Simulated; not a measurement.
# The valence band of BaHoFe2O5 as photoemission sees it, part 2 of 6

What would valence photoemission of BaHoFe2O5 look like, and what sets its shape?

DFT, PBE, plane-wave PAW, default files, scalar-relativistic (the session's first sound run).

So far: Set-up; Self-consistent run, DOS and bands.

In doubt: warnings of the run leave room for a lower electronic state, so energies may not be the lowest and differences between runs may mislead; a part-filled 4f shell, where there is one, can sit in one of many states, so energies may not be the lowest and differences between runs may mislead.

### Step 2. Self-consistent run, DOS and bands (continued)

This run's widths, added to any smearing of the DOS itself: Gaussian 0.2 eV, Lorentzian 0.1 eV plus 0.05 an eV of depth. The intensity by binding energy, zero at the Fermi level; values in % of the maximum within 13 eV:

```
binding energy (eV)  21.2 eV  40.8 eV  60 eV  1486.7 eV  9251.7 eV
                 -1    0.959     1.17   1.21      0.666      0.353
                  0     10.9     18.7   24.8       8.94       1.87
                  1     23.3     32.1   40.1       62.0       9.69
                  2     46.4     52.7   54.2       11.7       2.78
                  3     86.0     90.8   89.2       45.7       8.17
                  4     67.9     70.9   69.4       36.7       6.86
                  5     97.6     97.4   89.7       8.87       4.10
                  6     63.5     65.4   62.1       5.55       4.04
                  7     17.8     17.6   16.0       1.95       2.54
                  8     3.09     3.33   2.98      0.763       1.47
                  9     1.29     1.70   1.43      0.724       1.92
                 10    0.760     1.43   1.05       1.02       3.27
                 11    0.511     2.08   1.13       2.25       8.14
                 12        -     10.1   3.69       14.1       53.9
                 13        -     9.51   3.68       12.9       49.0
                 14        -     2.09   1.20       2.45       8.59
                 15        -     1.50   1.22       1.56       4.60
                 16        -     1.97   2.01       2.00       4.63
                 17        -     4.76   5.77       5.05       8.76
                 18        -     18.0   23.6       19.7       29.0
                 19        -     10.2   12.4       10.9       19.1
                 20        -     4.51   3.65       3.98       12.3
                 21        -     7.21   3.22       5.11       24.8
                 22        -     22.9   7.87       15.0       82.3
                 23        -     24.4   8.11       16.0       88.7
                 24        -     10.3   3.55       7.00       38.9
                 25        -     3.35   1.32       2.79       16.0
                 26        -     1.73  0.892       2.69       17.6
                 27        -     1.34   1.24       6.12       44.3
                 28        -    0.856  0.740       3.37       24.1
```

Maxima picked by a test of local sharpness, so broad peaks and shoulders can be missing; peaks within 0.45 eV of a curve's cut are left out. Valence peaks, by row, the first 40 of 45 rows:

```
photon energy (eV)  binding energy (eV)  height (% of the maximum within 13 eV)  main shell  its share (%)
              21.2                 5.85                                   66.33        O 2p          89.28
              21.2                 4.95                                     100        O 2p          91.02
              21.2                 3.65                                   67.11        O 2p          85.53
              21.2                 2.75                                   91.28        O 2p          87.61
              21.2                 0.85                                   27.06        O 2p          62.52
              40.8                23.05                                   24.48       Ho 5p          95.43
              40.8                22.25                                   24.76       Ho 5p          94.48
              40.8                 18.2                                   19.23        O 2s          85.05
              40.8                 12.5                                   18.51       Ba 5p          84.66
              40.8                  5.9                                   67.51        O 2p          80.47
              40.8                 4.95                                     100        O 2p           83.8
              40.8                  4.2                                   73.88        O 2p          81.16
              40.8                 3.65                                   74.25        O 2p          71.17
              40.8                 2.75                                   98.57        O 2p          74.69
              40.8                 0.85                                   39.36       Ho 4f          41.21
              40.8                 0.15                                   26.17       Fe 3d          61.41
                60                22.25                                   8.446       Ho 5p          81.33
                60                 18.2                                   25.06        O 2s          91.71
                60                 12.5                                   6.577       Ba 5p          59.25
                60                  5.9                                   63.66        O 2p             70
                60                 4.95                                   92.32        O 2p          74.46
                60                 4.15                                   70.56        O 2p          69.06
                60                 3.65                                   77.32        O 2p          56.06
                60                 2.75                                     100        O 2p           60.4
                60                 0.85                                   51.93       Ho 4f          53.49
                60                 0.15                                   34.15       Fe 3d          72.45
              1487                 27.2                                   6.577       Ba 5s          89.51
              1487                23.05                                   16.04       Ho 5p          93.85
              1487                22.25                                   16.25       Ho 5p          92.74
              1487                 18.2                                   21.02        O 2s          90.47
              1487                 12.5                                   26.08       Ba 5p          96.41
              1487                 3.65                                   62.95       Ho 4f          94.16
              1487                 2.75                                   73.67       Ho 4f          93.95
              1487                 0.85                                     100       Ho 4f          97.83
              1487                  0.1                                   11.81       Ho 4f          66.35
              9252                 27.2                                   47.85       Ba 5s          93.29
              9252                 23.1                                   89.23       Ho 5p          97.08
              9252                 22.3                                   89.28       Ho 5p          97.13
              9252                18.25                                   31.16        O 2s          77.04
              9252                 12.5                                     100       Ba 5p          98.36
```

The intensity has structure finer than the step of the table below, so its rows give means over 1 eV, whole bins alone (the curve runs from -28.8 to 1.38 eV). Peaks (eV: height): Fe L-alpha -2.5: 99.9, -0.3: 63.1; O K -4.8: 99.9, -2.8: 97.6; O K, E along x -4.9: 91.2, -2.8: 101; O K, E along y -4.9: 91.2, -2.8: 101; O K, E along z -4.8: 119.

Shapes are the site's partial DOS without matrix elements, which overweights lines from ligand s bands. The intensity by emission energy less the core level's binding energy, zero at the Fermi level; means over each step; values in % of the unpolarised maximum:

```
emission energy less the core level's binding energy (eV)  Fe L-alpha    O K  O K, E along x  O K, E along y  O K, E along z
                                                      -28       0.130  0.133           0.149           0.149           0.102
                                                      -27       0.153  0.175           0.198           0.198           0.130
                                                      -26       0.158  0.139           0.150           0.150           0.118
                                                      -25       0.183  0.162           0.166           0.166           0.155
                                                      -24       0.248  0.326           0.326           0.326           0.326
                                                      -23       0.341  0.571           0.584           0.584           0.544
                                                      -22       0.404  0.557           0.591           0.591           0.488
                                                      -21       0.495  0.301           0.323           0.323           0.256
                                                      -20       0.924  0.213           0.219           0.219           0.200
                                                      -19        2.54  0.271           0.267           0.267           0.277
                                                      -18        3.85  0.318           0.309           0.309           0.336
                                                      -17        1.87  0.261           0.262           0.262           0.259
                                                      -16       0.848  0.272           0.280           0.280           0.257
                                                      -15       0.671  0.350           0.365           0.365           0.320
                                                      -14       0.761  0.617           0.660           0.660           0.530
                                                      -13        1.21   1.74            1.88            1.88            1.44
                                                      -12        1.34   1.69            1.83            1.83            1.42
                                                      -11        1.29  0.968            1.03            1.03           0.851
                                                      -10        1.73   1.18            1.25            1.25            1.03
                                                       -9        2.82   1.97            2.15            2.15            1.62
                                                       -8        6.45   5.61            6.66            6.66            3.50
                                                       -7        25.9   25.2            30.2            30.2            15.1
                                                       -6        66.4   66.3            71.0            71.0            56.9
                                                       -5        81.4   94.7            88.2            88.2             108
                                                       -4        78.2   85.6            78.9            78.9            99.1
                                                       -3        92.9   93.1            94.7            94.7            89.9
                                                       -2        81.8   55.9            57.7            57.7            52.2
                                                       -1        53.6   20.4            16.6            16.6            27.9
                                                        0        48.7   9.30            8.15            8.15            11.2
```

Shapes are the site's partial DOS without matrix elements, which overweights lines from ligand s bands. Emission peaks, by row:

```
          line  energy (eV)  height (%)
    Fe L-alpha        -4.85       84.27
    Fe L-alpha         -2.5         100
    Fe L-alpha        -0.35       63.19
           O K        -4.85         100
           O K        -2.85       97.74
O K, E along x        -4.95       91.23
O K, E along x         -2.8         101
O K, E along y        -4.95       91.23
O K, E along y         -2.8         101
O K, E along z         -4.8       118.9
O K, E along z        -3.05       92.41
O K, E along z         -0.9       29.39
```

Broadened DOS, unweighted empty DOS against E, zero at the Fermi level; read off at these points:

E (eV), broadened DOS, unweighted empty DOS (states/eV/cell) and a bar:
```
    -0.75        0.0 
    -0.50        0.1 
    -0.25        1.0 ###
     0.00        4.3 ############
     0.25        8.8 ########################
     0.50       10.9 ##############################
     0.75        9.2 #########################
     1.00        5.1 ##############
     1.25        2.2 ######
     1.50        2.0 #####
     1.75        2.3 ######
     2.00        2.1 ######
     2.25        1.7 #####
     2.50        1.4 ####
     2.75        1.5 ####
     3.00        1.6 #####
     3.25        1.9 #####
     3.50        2.3 ######
     3.75        2.9 ########
     4.00        3.8 ##########
     4.25        4.7 #############
     4.50        5.6 ###############
     4.75        6.2 #################
     5.00        6.1 #################
     5.25        5.7 ################
     5.50        5.3 ###############
     5.75        4.6 #############
     6.00        3.7 ##########
     6.25        3.3 #########
     6.50        3.4 #########
     6.75        3.9 ###########
     7.00        5.1 ##############
     7.25        6.4 ##################
```

Spin density in the ac plane at fractional y = 0.000, with atoms of Ho and Ba and O within 0.2 Å of it.

Ten even steps from '0' (0 e/Å³) to '9' (10 e/Å³), each cell a mean:
```
00000000000000
00000000000000
00000000000000
00000000000000
00000000000000
00000000000000
00000000000000
00000000000000
00000000000000
00000000000000
42000000000013
95100000000026
63000000000014
10000000000001
00000000000000
00000000000000
00000000000000
00000000000000
00000000000000
00000000000000
00000000000000
00000000000000
00000000000000
00000000000000
```
Columns run along a (3.9 Å), rows up along c (7.6 Å). Atoms in or near the plane, at fractional coordinates: Ho at (0.00, 0.50), Ba at (0.00, 0.00), O at (0.50, 0.69), O at (0.50, 0.31).

ELF in the ac plane at fractional y = 0.000, with atoms of Ho and Ba and O within 0.2 Å of it. It is the smooth field of the valence electrons, not physical close to the nuclei.

Values, 24 rows by 14 columns, each cell a mean:
```
0.09 0.31 0.77 0.87 0.67 0.20 0.04 0.02 0.05 0.35 0.77 0.87 0.65 0.21
0.60 0.74 0.86 0.81 0.49 0.10 0.03 0.02 0.03 0.20 0.61 0.84 0.84 0.69
0.87 0.86 0.78 0.51 0.17 0.05 0.06 0.07 0.05 0.07 0.25 0.61 0.82 0.86
0.65 0.58 0.35 0.14 0.08 0.18 0.31 0.37 0.29 0.14 0.08 0.19 0.44 0.60
0.17 0.13 0.07 0.09 0.27 0.55 0.68 0.72 0.66 0.47 0.20 0.07 0.08 0.14
0.02 0.03 0.08 0.29 0.61 0.79 0.81 0.79 0.81 0.75 0.53 0.21 0.05 0.03
0.02 0.03 0.12 0.43 0.74 0.81 0.67 0.54 0.72 0.81 0.67 0.32 0.06 0.02
0.07 0.06 0.09 0.36 0.74 0.81 0.58 0.38 0.66 0.82 0.66 0.25 0.06 0.06
0.39 0.33 0.16 0.19 0.57 0.82 0.78 0.72 0.80 0.77 0.44 0.14 0.21 0.35
0.76 0.72 0.48 0.19 0.25 0.62 0.77 0.79 0.76 0.51 0.18 0.25 0.59 0.74
0.72 0.79 0.73 0.43 0.14 0.21 0.37 0.42 0.34 0.15 0.19 0.54 0.78 0.77
0.44 0.69 0.80 0.60 0.19 0.06 0.08 0.09 0.07 0.07 0.29 0.69 0.80 0.62
0.64 0.76 0.77 0.50 0.15 0.13 0.23 0.27 0.21 0.10 0.22 0.61 0.80 0.73
0.79 0.78 0.61 0.27 0.17 0.46 0.65 0.69 0.62 0.35 0.15 0.36 0.69 0.79
0.57 0.49 0.26 0.15 0.45 0.79 0.82 0.80 0.82 0.72 0.33 0.15 0.34 0.52
0.15 0.11 0.09 0.30 0.70 0.82 0.65 0.50 0.71 0.82 0.60 0.20 0.08 0.12
0.02 0.03 0.11 0.43 0.75 0.80 0.59 0.38 0.66 0.82 0.69 0.31 0.06 0.03
0.02 0.03 0.10 0.35 0.67 0.81 0.79 0.75 0.80 0.78 0.59 0.26 0.06 0.02
0.07 0.05 0.06 0.15 0.42 0.68 0.77 0.79 0.76 0.62 0.33 0.11 0.05 0.06
0.49 0.40 0.20 0.08 0.11 0.29 0.45 0.51 0.42 0.22 0.08 0.11 0.27 0.43
0.83 0.80 0.65 0.35 0.11 0.07 0.12 0.15 0.11 0.07 0.16 0.45 0.72 0.81
0.79 0.84 0.86 0.74 0.36 0.07 0.03 0.03 0.03 0.13 0.48 0.79 0.87 0.83
0.22 0.45 0.81 0.86 0.63 0.17 0.03 0.02 0.04 0.31 0.73 0.86 0.72 0.37
0.02 0.14 0.70 0.87 0.72 0.24 0.04 0.02 0.05 0.40 0.80 0.86 0.53 0.08
```
Columns run along a (3.9 Å), rows up along c (7.6 Å). Atoms in or near the plane, at fractional coordinates: Ho at (0.00, 0.50), Ba at (0.00, 0.00), O at (0.50, 0.69), O at (0.50, 0.31).

Electrostatic potential energy in the ac plane at fractional y = 0.000, with atoms of Ho and Ba and O within 0.2 Å of it. With pseudopotentials it is smooth inside the atoms' cores, unlike the true potential.

Ten even steps from '_' (-41 eV) to '@' (15 eV), each cell a mean:
```
..::--++##@@@@@@@@%%##==::..
::--==**%%@@@@@@@@@@##++--::
==++**%%@@@@@@@@@@@@%%##**++
##%%%%@@@@@@@@@@@@@@@@@@%%##
@@@@@@@@@@@@@@@@@@@@@@@@@@@@
@@@@@@@@@@%%++==**@@@@@@@@@@
@@@@@@@@@@++::..::**@@@@@@@@
%%%%@@@@@@==..__..**@@@@@@%%
**##%%@@@@**--::==##@@%%##**
::--++##@@@@%%##%%@@%%##==--
____::**%%@@@@@@@@@@%%++..__
____..++%%@@@@@@@@@@##==____
____::++%%@@@@@@@@@@##==..__
..::==##%%@@@@@@@@@@%%**--..
++++##%%@@##++==++%%@@%%**++
%%%%@@@@@@++..__::**@@@@%%%%
@@@@@@@@@@==..__..**@@@@@@@@
@@@@@@@@@@##==--==%%@@@@@@@@
@@@@@@@@@@@@%%%%@@@@@@@@@@@@
%%%%@@@@@@@@@@@@@@@@@@@@%%%%
++**##%%@@@@@@@@@@@@@@%%##**
----++##%%@@@@@@@@@@%%**==--
..::--++##@@@@@@@@%%##==::::
....::==##@@@@@@@@%%**==::..
```
Columns run along a (3.9 Å; values clipped at the 3rd and 97th percentile), rows up along c (7.6 Å). Atoms in or near the plane, at fractional coordinates: Ho at (0.00, 0.50), Ba at (0.00, 0.00), O at (0.50, 0.69), O at (0.50, 0.31).

The spectra weight each projected shell by its atomic cross section (Dirac–Hartree–Slater) and angular factor, for linear light with the analyser at 0° from the polarisation. Broadening, on top of any smearing of the DOS itself: a Gaussian of 0.2 eV and a Lorentzian of 0.1 eV plus 0.05 times the binding energy (full widths), Fermi edge at 20 K. Curves are cut 10 eV under the photon energy, above any shell that the free atom's threshold puts out of reach, or at the lower edge of the window: 11.2 eV at 21.2 eV, 28.9 eV at 40.8 eV, 28.9 eV at 60 eV, 28.9 eV at 1486.7 eV and 28.9 eV at 9251.7 eV. A star in tables and legends marks shells that hold the states left over by the projection (0.8 % of the filled ones), a stand-in for orbitals that the files don't project on. Dipole terms alone, which is rough above 3 keV; no background, satellites or final-state effects.

Share of each shell in the spectrum's area (%), by photon energy:

```
shell  21.2 eV  40.8 eV  60 eV  1486.7 eV  9251.7 eV
Ho 5p      0.0     13.0    4.2       15.4       45.0
Ho 5d      3.2      1.1    0.6        1.2        0.8
Ho 4f      2.6      4.1    7.9       46.0        3.3
Ba 5s      0.0      0.1    0.3        4.1       15.9
Ba 5p      0.0      4.0    1.1       11.9       23.6
Fe 3d      6.4     13.5   23.0        5.2        0.3
 O 2s      0.0      6.5   10.2       14.0        9.0
 O 2p     87.6     57.6   52.5        1.4        0.1
```

Cross sections used, in Mb an electron:

```
shell  21.2 eV  40.8 eV  60 eV  1486.7 eV  9251.7 eV
Ho 5p        -      1.4   0.31     0.0019     4.6e-5
Ho 5d      2.3     0.48   0.14     5.1e-4     3.2e-6
Ho 4f     0.13     0.36   0.53     0.0038     2.8e-6
Ba 5s        -    0.039  0.072     0.0014     4.4e-5
Ba 5p        -     0.44   0.13     0.0014     2.4e-5
Fe 3d     0.89      1.5    1.3     3.9e-4     2.3e-7
 O 2s        -     0.40   0.41     9.4e-4     4.8e-6
 O 2p      2.7      1.6   0.89     6.3e-5     5.3e-8
```

At the Fermi level the DOS is 7.46 states/eV a cell, and on the broadened curves Fe 3d holds 71 % of the total there.

Measured cost of this study's runs, whether or not they are used above (BaHoFe2O5, 9 atoms, k-mesh 6×6×4, cutoff 420 eV, dense mesh 10×10×6), all on 4 threads of Arm Neoverse V1, shared host:

| run | level | runs | wall time |
| --- | --- | --- | --- |
| SCF, bands and DOS | PBE, spin-polarised | 1 | 3.2 min |
| SCF, bands and DOS | PBE, spin-orbit | 1 | 18 min |
| SCF, bands and DOS | PBE+U, spin-polarised | 2 | 19 to 21 min each |
| SCF and DOS (altered settings) | PBE, spin-polarised | 1 | 3.3 min |

(Part 2 of 6 ends here.)

[Logs are printed without paths, hosts, clocks, repeated set-up lines and the standing remarks that a program may print on its own settings, such as how far it seeks lower states.]

[Hosts, paths, dates, database ids (printed as entryN), source tags and the programs' standing remarks are cut or masked in the printed files.]

[Maps of the electrostatic potential energy from the program leave out the sawtooth potential of an applied field or a dipole correction, so their vacuum need not be flat; work functions include it.]

[Peak lists hold at most the 14 tallest peaks of each spectrum; further lines can be left out.]
